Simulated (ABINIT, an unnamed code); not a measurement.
Planning a run of ABINIT 10.8.3.22 (patched build) on BN (P6_3/mmc). The input:

```
acell 3*1.0 Angstrom
rprim 
  2.498240000029 -0.000000000007 0.000000000000
  -1.249120000009 2.163539304779 0.000000000000
  0.000000000000 0.000000000000 6.635700000000
ntypat 2
znucl 5 7
natom 4
typat 1 1 2 2
xred 
  0.333333333333 0.666666666667 0.250000000000
  0.666666666667 0.333333333333 0.750000000000
  0.333333333333 0.666666666667 0.750000000000
  0.666666666667 0.333333333333 0.250000000000
pp_dirpath "pseudos"
pseudos "B.upf, N.upf"
ecut 36
ngkpt 6 6 4
nshiftk 1
shiftk 0.11 0.21 0.31
kptopt 3
chksymbreak 0
iscf -2
irdden 1
istwfk *1
nband 24
nbdbuf 4
tolwfr 1e-09
nstep 60
prtvol 0
indata_prefix "in"
outdata_prefix "out"
tmpdata_prefix "tmp"
```

The database entry behind the starting cell differs from later determinations by our own check (about 0.3 % short, minor phase), so it need not match the best structure at ambient conditions.

```sh
abinit run.abi > log
```

How long will it take on 1 MPI rank of Arm Neoverse V1, shared host, and how much memory?

It took 1.9 min; on shared hardware allow 56 s to 3.8 min. Peak host memory was 0.19 GiB.

[Paths, hosts, dates, memory and timing lines, banners, echoed tables and standing remarks are left out of the program output.]

[Logs are printed without paths, hosts, clocks, repeated set-up lines and the standing remarks that a program may print on its own settings, such as how far it seeks lower states.]

[Runs of the session that timed out or met a known fault of the program may be left out.]

[Hosts, paths, dates, database ids (printed as entryN), source tags and the programs' standing remarks are cut or masked in the printed files.]

[G0W0 gaps are taken among the corrected bands and points alone; a level outside them can change the order at an edge.]

[Where the unnamed code stands beside ABINIT at settings called matched, ABINIT's density can come from a denser mesh and the files from another edition; pairs whose starting gaps differed by over 0.03 eV were left out, so agreement reads better than it is.]
